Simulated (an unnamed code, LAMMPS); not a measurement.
# Gap against volume in glassy 47SiO2-40B2O3-7CaO-7Na2O (mol %) (112 atoms)

Density of this cell: 2.34 g/cm³. The cell holds 112 atoms: 14 Si, 24 B, 2 Ca, 4 Na and 68 O. Cell: a = 11.134 Å, b = 10.883 Å, c = 11.233 Å, α = 91.4°, β = 88.0°, γ = 89.9°. The starting structure: 112 atoms (14 Si, 24 B, 2 Ca, 4 Na, 68 O) placed at random at 2.17 g/cm³, melted at 3000 K for 20 ps at fixed volume with the Buckingham and Coulomb pair potential of Guillot and Sator (Geochim. Cosmochim. Acta 71, 1249 (2007)) with the boron terms of Wang et al. (J. Non-Cryst. Solids 498, 294 (2018)). Quenched from 3000 K to 300 K at 20 K/ps and fixed volume, held 10 ps at zero pressure, then minimised at fixed cell.

Calculated with the unnamed code: Kohn-Sham DFT, PBE, PAW (set soft_2), plane waves; cutoff 420 eV, Γ point, fixed occupations. The relaxed cell was scaled evenly and the atoms were relaxed at each volume. The gap is that between the highest filled and the lowest empty Kohn-Sham level on the run's k-points.

| volume (Å³/atom) | gap (eV) |
| --- | --- |
| 10.928 | 4.327 |
| 11.414 | 4.155 |
| 11.778 | ? |
| 12.142 | 4.225 |
| 12.506 | 4.198 |
| 12.871 | 4.14 |

**Question.** Fit a straight line in ln V to the rows given and interpolate to the withheld row.

**Working.**

A volume deformation potential makes the spacing linear in u = ln(V/V0), with V0 = 12.142 Å³ the relaxed volume; v is the spacing.

| u = ln(V/V0) | v (eV) |
| --- | --- |
| -0.105361 | 4.3269 |
| -0.0618753 | 4.155 |
| 0 | 4.2246 |
| 0.0295588 | 4.1976 |
| 0.0582690 | 4.14 |

With n = 5: mean u = -0.0158817, mean v = 4.20882, Σ(u − ū)² = 0.017937, Σ(u − ū)(v − v̄) = -0.013453. Slope b = -0.013453 / 0.017937 = -0.74998; intercept a = v̄ − b ū = 4.1969.

At the withheld volume u = -0.03046, and v = a + b u.

Prediction at 11.778: 4.220 eV. The run gave 4.080 eV, so the fit is high by 0.14 eV (3.4 % of the value).

The rows follow a line only loosely (correlation 0.47 in size over all rows, under the 0.97 asked here), so the slope of -0.75 eV is a mean trend and no deformation potential. Among the rows given, the largest miss of the fit is at 11.414, by 0.088 eV (36 % of the range of the table).

Limits: The table spans 16 % in volume, wide for a linear law. Semilocal functionals tend to put gaps under measured ones. Only the Γ point is sampled. Atoms move by up to 0.8 Å in these relaxations, so the structure changes along the series. Defect or tail levels can set the spacing of a disordered cell.

Wall times in the study that this comes from, which may hold more runs than are used here (unnamed code, PBE, Na2CaSi7B12O34, 112 atoms, k-mesh 1×1×1, cutoff 420 eV), all on 4 threads of Arm Neoverse V2, shared host:

| run | runs | wall time |
| --- | --- | --- |
| SCF and DOS | 1 | 23 s |
| relaxation of atoms | 5 | 2.4 to 7.1 min each |

[Hosts, paths, dates, database ids (printed as entryN), source tags and the programs' standing remarks are cut or masked in the printed files.]
